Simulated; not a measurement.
# Ti (P6_3/mmc, 2 atoms in the cell): pressure against volume, fitted and tested on a withheld row

System: Ti (P6_3/mmc, 2 atoms in the cell), 2 Ti in the cell. From the study “Ti (P6_3/mmc, 2 atoms in the cell): zone-centre modes under pressure”.

Method: DFT PBEsol, scalar-relativistic, plane waves, PAW; PAW set soft_1. Settings shared by all rows: cutoff 420 eV. The PAW files were made for PBE; the program adapts parts of them to the functional of the run, but their partial waves stay those of PBE, an approximation that was not tested in this session. Only the zone centre was solved, so an instability at another wavevector cannot show here.

Each row is one cell with its response, relaxed at fixed volume as far as symmetry leaves anything free; energies are extrapolated to zero smearing, and E0 is that at rest; shape and atoms are relaxed in each cell where symmetry leaves them free; all runs use 18×18×12 k points and Methfessel-Paxton smearing of 0.2 eV.

Computed values, one withheld:

```csv
volume (Å³/atom),pressure (GPa)
15.044,15.14
15.378,11.54
15.713,8.26
16.047,5.25
16.381,2.50
16.548,1.22
16.716,0.00
17.05,-2.30
17.384,-4.39
17.719,?
```

What pressure should the row at volume = 17.719 Å³/atom hold? Fit a suitable law to the other rows.

**Law.** The bulk modulus is B = −dP/d ln V, and it changes with volume, so the pressure is fitted as a parabola in u = ln(V/16.548). In symbols, P = c0 + c1 u + c2 u², with pressure in GPa.

**Fit.** Least squares on 9 rows gives c0 = 1.2153, c1 = -124.538 and c2 = 224.943.

```csv
volume (Å³/atom),u,computed,fit,computed − fit
15.044,-0.095286,15.14,15.124,0.016
15.378,-0.073327,11.54,11.557,-0.017
15.713,-0.051777,8.26,8.267,-0.007
16.047,-0.030743,5.25,5.257,-0.007
16.381,-0.010143,2.50,2.502,-0.002
16.548,0,1.22,1.215,0.005
16.716,0.010101,0.00,-0.020,0.020
17.05,0.029885,-2.30,-2.306,0.006
17.384,0.049285,-4.39,-4.376,-0.014
```

At V = 16.548, where u = 0, the slope gives B = −dP/d ln V = 125 GPa. The fit crosses zero pressure at u = 0.00994, V = 16.71 Å³/atom.

**Prediction.** At volume = 17.719 Å³/atom, u = 0.068372, so the law predicts -6.248 GPa. The computed value is -6.30 GPa, 0.052 below the prediction (0.8 % of it). The row lies beyond the fitted rows, so this is an extrapolation. The miss is 4.4 times the rms residual of the fit, 0.012.

Wall times in the study that this comes from, which may hold more runs than are used here (PBEsol, Ti, 2 atoms, cutoff 420 eV), all on 4 threads of Intel Xeon Platinum 8581C at 2.30GHz (Emerald Rapids), shared host:

| run | k-mesh | runs | wall time |
| --- | --- | --- | --- |
| cell relaxation | 18×18×10 | 1 | 5.7 s |
| cell relaxation | 18×18×12 | 10 | 2.7 to 3.5 s each |
| DFPT phonons | 18×18×12 | 10 | 14 to 15 s each |

[Logs are printed without paths, hosts, clocks, repeated set-up lines and the standing remarks that a program may print on its own settings, such as how far it seeks lower states.]

[Hosts, paths, dates, database ids (printed as entryN), source tags and the programs' standing remarks are cut or masked in the printed files.]
